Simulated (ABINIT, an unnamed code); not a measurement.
# CsCdF3 (Pm-3m): Bethe-Salpeter spectra with ABINIT, part 2 of 2

Wanted: excitons and ε₂ of CsCdF3 (Pm-3m), with cost.

ABINIT 10.8.3 and the unnamed code; LDA and many-body steps on it, plane waves. Known limits of the many-body steps: not at the basis limit; d shell near the gap, gap tends to lie low; no spin-orbit coupling; coarse k mesh; bindings not settled in the k mesh.

So far. Step 8 (Dielectric constant by perturbation theory): The field response gives a mean ε∞ of 2.72, which the model screening below takes as its input. Step 10 (Empty states on the mesh, 4×4×4 mesh, 42 bands): On this mesh the gap is 3.296 eV.

## 12. Empty states on the mesh, 4×4×4 mesh, 42 bands

This step: DFT, LDA, plane waves, norm-conserving pseudopotentials.

Contents of run.abi:

```
acell 3*1.0 Angstrom
rprim 
  4.486810680000 0.000000000000 0.000000000000
  0.000000000000 4.486810680000 0.000000000000
  0.000000000000 0.000000000000 4.486810680000
ntypat 3
znucl 55 48 9
natom 5
typat 1 2 3 3 3
xred 
  0.000000000000 0.000000000000 0.000000000000
  0.500000000000 0.500000000000 0.500000000000
  0.000000000000 0.500000000000 0.500000000000
  0.500000000000 0.000000000000 0.500000000000
  0.500000000000 0.500000000000 0.000000000000
pp_dirpath "pseudos"
pseudos "Cs.upf, Cd.upf, F.upf"
ecut 47
ngkpt 4 4 4
nshiftk 1
shiftk 0.11 0.21 0.31
kptopt 3
chksymbreak 0
iscf -2
irdden 1
istwfk *1
nband 42
nbdbuf 4
tolwfr 1e-09
nstep 60
prtvol 0
indata_prefix "in"
outdata_prefix "out"
tmpdata_prefix "tmp"
```

Command:

```sh
> OMP_NUM_THREADS=1 mpirun -n 4 abinit run.abi > log
```

Numbers from this step:

```
gap                                                           : 3.296 eV
k of the valence top                                          : -0.4725, -0.4475, -0.4225
k of the conduction bottom                                    : 0.0275, 0.0525, 0.0775
least direct gap                                              : 4.338 eV
k points computed                                             : 64
lowest point of the top converged band, above the valence top : 14.16 eV
```

On this mesh the gap is 3.296 eV.

## 13. Denser, shifted k mesh (4×4×4)

This step: Bethe-Salpeter equation on LDA with a scissors shift, plane waves, norm-conserving pseudopotentials.

run.abi, as its differences from that of step 12:

```diff
@@ -23,10 +23,23 @@
 chksymbreak 0
-iscf -2
+istwfk *1
+occopt 1
+irdwfk 1
+optdriver 99
+bs_calctype 1
+mbpt_sciss 3.482 eV
+bs_loband 12
+nband 28
+bs_exchange_term 1
+bs_coulomb_term 21
+bs_coupling 0
+bs_algorithm 2
+bs_freq_mesh 0 14 0.1 eV
+zcut 0.15 eV
+ecuteps 3
+ecutwfn 23.5
+inclvkb 2
+mdf_epsinf 2.72
 irdden 1
-istwfk *1
-nband 42
-nbdbuf 4
-tolwfr 1e-09
-nstep 60
-prtvol 0
+bs_haydock_niter 300
+bs_haydock_tol -0.02 0
 indata_prefix "in"
```

This step gave:

```
direct gap of the transition levels : 7.821 eV
transitions in the window           : 2688
Coulomb term of one mesh cell       : 0.8368 eV
```

The ε₂ has structure finer than the step of the table below, so its rows give means over 0.25 eV, whole bins alone (the curve runs from 0 to 13.9 eV). Peaks (eV: height): BSE 6.900: 2.86, 8.100: 2.91, 11.000: 1.58; no electron-hole interaction 10.000: 1.73, 10.600: 1.49, 12.800: 1.97; Kohn-Sham, no shift 6.500: 1.74, 7.100: 1.48, 9.300: 1.96, 12.700: 2.38.

Mean over the three Cartesian directions of q; broadening 0.15 eV; transition window only. Limits: finite bands, cutoff and mesh; d shell near the gap, gap tends to lie low; no spin-orbit coupling; exciton not shown settled in the k mesh. The ε₂ by photon energy; means over each step:

| photon energy (eV) | BSE | no electron-hole interaction | Kohn-Sham, no shift |
| --- | --- | --- | --- |
| 0.25 | 6.7e-4 | 3.4e-4 | 0.00116 |
| 0.50 | 0.00137 | 6.7e-4 | 0.0024 |
| 0.75 | 0.00205 | 0.00104 | 0.00365 |
| 1.00 | 0.00280 | 0.00138 | 0.00493 |
| 1.25 | 0.00355 | 0.00175 | 0.00638 |
| 1.50 | 0.00437 | 0.00212 | 0.00793 |
| 1.75 | 0.00523 | 0.00252 | 0.00970 |
| 2.00 | 0.00619 | 0.00293 | 0.0117 |
| 2.25 | 0.00721 | 0.00339 | 0.0141 |
| 2.50 | 0.00834 | 0.00380 | 0.0170 |
| 2.75 | 0.00963 | 0.00430 | 0.0207 |
| 3.00 | 0.0111 | 0.00487 | 0.0255 |
| 3.25 | 0.0128 | 0.00545 | 0.0322 |
| 3.50 | 0.0147 | 0.00608 | 0.0426 |
| 3.75 | 0.0171 | 0.00675 | 0.0616 |
| 4.00 | 0.0199 | 0.00756 | 0.113 |
| 4.25 | 0.0233 | 0.00841 | 0.293 |
| 4.50 | 0.0277 | 0.00941 | 0.363 |
| 4.75 | 0.0334 | 0.0106 | 0.427 |
| 5.00 | 0.0411 | 0.0118 | 0.584 |
| 5.25 | 0.0518 | 0.0134 | 0.716 |
| 5.50 | 0.0679 | 0.0152 | 0.921 |
| 5.75 | 0.0939 | 0.0174 | 1.26 |
| 6.00 | 0.142 | 0.0202 | 1.54 |
| 6.25 | 0.251 | 0.0237 | 1.55 |
| 6.50 | 0.628 | 0.0285 | 1.67 |
| 6.75 | 2.08 | 0.0352 | 1.33 |
| 7.00 | 1.97 | 0.0459 | 1.33 |
| 7.25 | 1.45 | 0.0658 | 1.37 |
| 7.50 | 1.60 | 0.122 | 1.15 |
| 7.75 | 1.65 | 0.310 | 0.980 |
| 8.00 | 2.36 | 0.362 | 0.905 |
| 8.25 | 2.35 | 0.440 | 1.13 |
| 8.50 | 1.15 | 0.596 | 1.24 |
| 8.75 | 0.983 | 0.728 | 1.37 |
| 9.00 | 0.901 | 0.944 | 1.59 |
| 9.25 | 0.757 | 1.29 | 1.89 |
| 9.50 | 0.739 | 1.54 | 1.79 |
| 9.75 | 0.696 | 1.56 | 1.44 |
| 10.00 | 0.647 | 1.66 | 1.06 |
| 10.25 | 0.714 | 1.31 | 0.800 |
| 10.50 | 0.902 | 1.35 | 0.664 |
| 10.75 | 1.34 | 1.35 | 0.532 |
| 11.00 | 1.47 | 1.14 | 0.486 |
| 11.25 | 1.000 | 0.968 | 0.458 |
| 11.50 | 0.771 | 0.916 | 0.409 |
| 11.75 | 0.667 | 1.14 | 0.514 |
| 12.00 | 0.675 | 1.26 | 0.789 |
| 12.25 | 0.679 | 1.38 | 1.27 |
| 12.50 | 0.631 | 1.62 | 2.01 |
| 12.75 | 0.576 | 1.90 | 2.22 |
| 13.00 | 0.581 | 1.77 | 1.80 |
| 13.25 | 0.576 | 1.42 | 1.44 |
| 13.50 | 0.548 | 1.04 | 0.881 |
| 13.75 | 0.519 | 0.789 | 0.541 |

## 14. Screening cutoff above the file's

run.abi, as its differences from that of step 13:

```diff
@@ -18,6 +18,6 @@
 ecut 47
-ngkpt 4 4 4
+ngkpt 2 2 2
 nshiftk 1
-shiftk 0.11 0.21 0.31
-kptopt 3
+shiftk 0 0 0
+kptopt 1
 chksymbreak 0
@@ -29,17 +29,14 @@
 mbpt_sciss 3.482 eV
-bs_loband 12
-nband 28
+bs_loband 18
+nband 27
 bs_exchange_term 1
-bs_coulomb_term 21
+bs_coulomb_term 11
 bs_coupling 0
-bs_algorithm 2
-bs_freq_mesh 0 14 0.1 eV
+bs_algorithm 1
+bs_freq_mesh 0 11 0.1 eV
 zcut 0.15 eV
-ecuteps 3
+ecuteps 10.8
 ecutwfn 23.5
 inclvkb 2
-mdf_epsinf 2.72
-irdden 1
-bs_haydock_niter 300
-bs_haydock_tol -0.02 0
+irdscr 1
 indata_prefix "in"
```

The run ended normally, though the input holds a fault or crude settings.

The fault put into this input: screening cutoff above the file's.

## 15. The runs together

| run | mesh | transitions | broadening (eV) | direct gap (eV) | lowest state (eV) | binding (eV) | mesh cell's term (eV) | tallest peak (eV) | height |
| --- | --- | --- | --- | --- | --- | --- | --- | --- | --- |
| excitons | 2×2×2 | 408 | 0.15 | 7.655 | 6.048 | 1.606 | 1.703 | 6.00 | 4.25 |
| triplet (no exchange term) | 2×2×2 | 144 | 0.15 | 7.655 | 6.025 | 1.630 | 1.703 | - | - |
| beyond Tamm-Dancoff | 2×2×2 | 144 | 0.15 | 7.655 | 6.060 | 1.595 | 1.703 | 6.10 | 4.09 |
| model screening | 2×2×2 | 408 | 0.15 | 7.655 | - | - | 1.674 | 6.10 | 4.57 |
| denser, shifted k mesh (4×4×4) | 4×4×4 | 2688 | 0.15 | 7.821 | - | - | 0.837 | 8.10 | 2.91 |
| denser, shifted k mesh (4×4×4) | 4×4×4 | 2688 | 0.15 | 7.821 | - | - | 0.837 | 8.10 | 2.91 |

## 16. Outcome

```json
{
 "excitons": "lowest state 6.048 eV (not settled in the k mesh)",
 "triplet (no exchange term)": "lowest state 6.025 eV (not settled in the k mesh)",
 "beyond Tamm-Dancoff": "lowest state 6.060 eV (not settled in the k mesh)",
 "model screening": "tallest peak 6.1 eV",
 "denser, shifted k mesh (4×4×4)": "tallest peak 8.1 eV"
}
```

In words: On the 2×2×2 mesh the lowest exciton lies at 6.048 eV, 1.606 eV below the direct gap; one cell of the mesh carries a screened Coulomb term of 1.70 eV, so this binding is not shown settled. The rigid shift leaves the direct gap −0.16 eV from the G0W0 value, so all exciton energies with it are off by about as much; bindings are little touched. Triplet (no exchange term), against «excitons (2×2×2)»: the lowest state moves by −0.024 eV (keys changed: bs_loband, nband, bs_exchange_term and bs_freq_mesh). Triplets are dark. Beyond Tamm-Dancoff, against «excitons (2×2×2)»: the lowest state moves by +0.012 eV (keys changed: bs_loband, nband, bs_coupling and bs_freq_mesh). Model screening, against «excitons (2×2×2)»: the tallest peak goes from 6.00 eV to 6.10 eV (keys changed: bs_coulomb_term, bs_algorithm, irdscr, mdf_epsinf, irdden, bs_haydock_niter and bs_haydock_tol). Denser, shifted k mesh (4×4×4), against «model screening (2×2×2)»: the tallest peak goes from 6.10 eV to 8.10 eV (keys changed: ngkpt, shiftk, kptopt, bs_loband, ecuteps and the band window). Denser, shifted k mesh (4×4×4), against «denser, shifted k mesh (4×4×4)»: the tallest peak stays. For «beyond Tamm-Dancoff» the program prints the energy to 0.01 eV alone, so further digits and smaller shifts mean nothing. A rigid shift treats all transitions alike. In the G0W0 table the openings from the upper filled bands to the empty bands at the same k run from +3.13 to +3.64 eV (median +3.21), where the shift is +3.48 eV, so peaks stand off by such differences. Lines within a few meV of each other can be one level split by numerical noise, or distinct levels. Screening is static and electronic alone, and only transitions inside the band window count. The 2×2×2 mesh is coarse for this cell, which bears on the long-range parts of exchange and screening. A d shell, filled or nearly so, lies near the gap. One-shot GW converges very slowly in bands there, not always from below, and on a semilocal start the gap tends to come out low; starts rich in exact exchange can overshoot instead. The many-body steps are scalar-relativistic: spin-orbit coupling is not in them.

[Paths, hosts, dates, memory and timing lines, banners, echoed tables and standing remarks are left out of the program output.]

[Logs are printed without paths, hosts, clocks, repeated set-up lines and the standing remarks that a program may print on its own settings, such as how far it seeks lower states.]

[Runs of the session that timed out or met a known fault of the program may be left out.]

[Hosts, paths, dates, database ids (printed as entryN), source tags and the programs' standing remarks are cut or masked in the printed files.]

[G0W0 gaps are taken among the corrected bands and points alone; a level outside them can change the order at an edge.]

[Where the unnamed code stands beside ABINIT at settings called matched, ABINIT's density can come from a denser mesh and the files from another edition; pairs whose starting gaps differed by over 0.03 eV were left out, so agreement reads better than it is.]
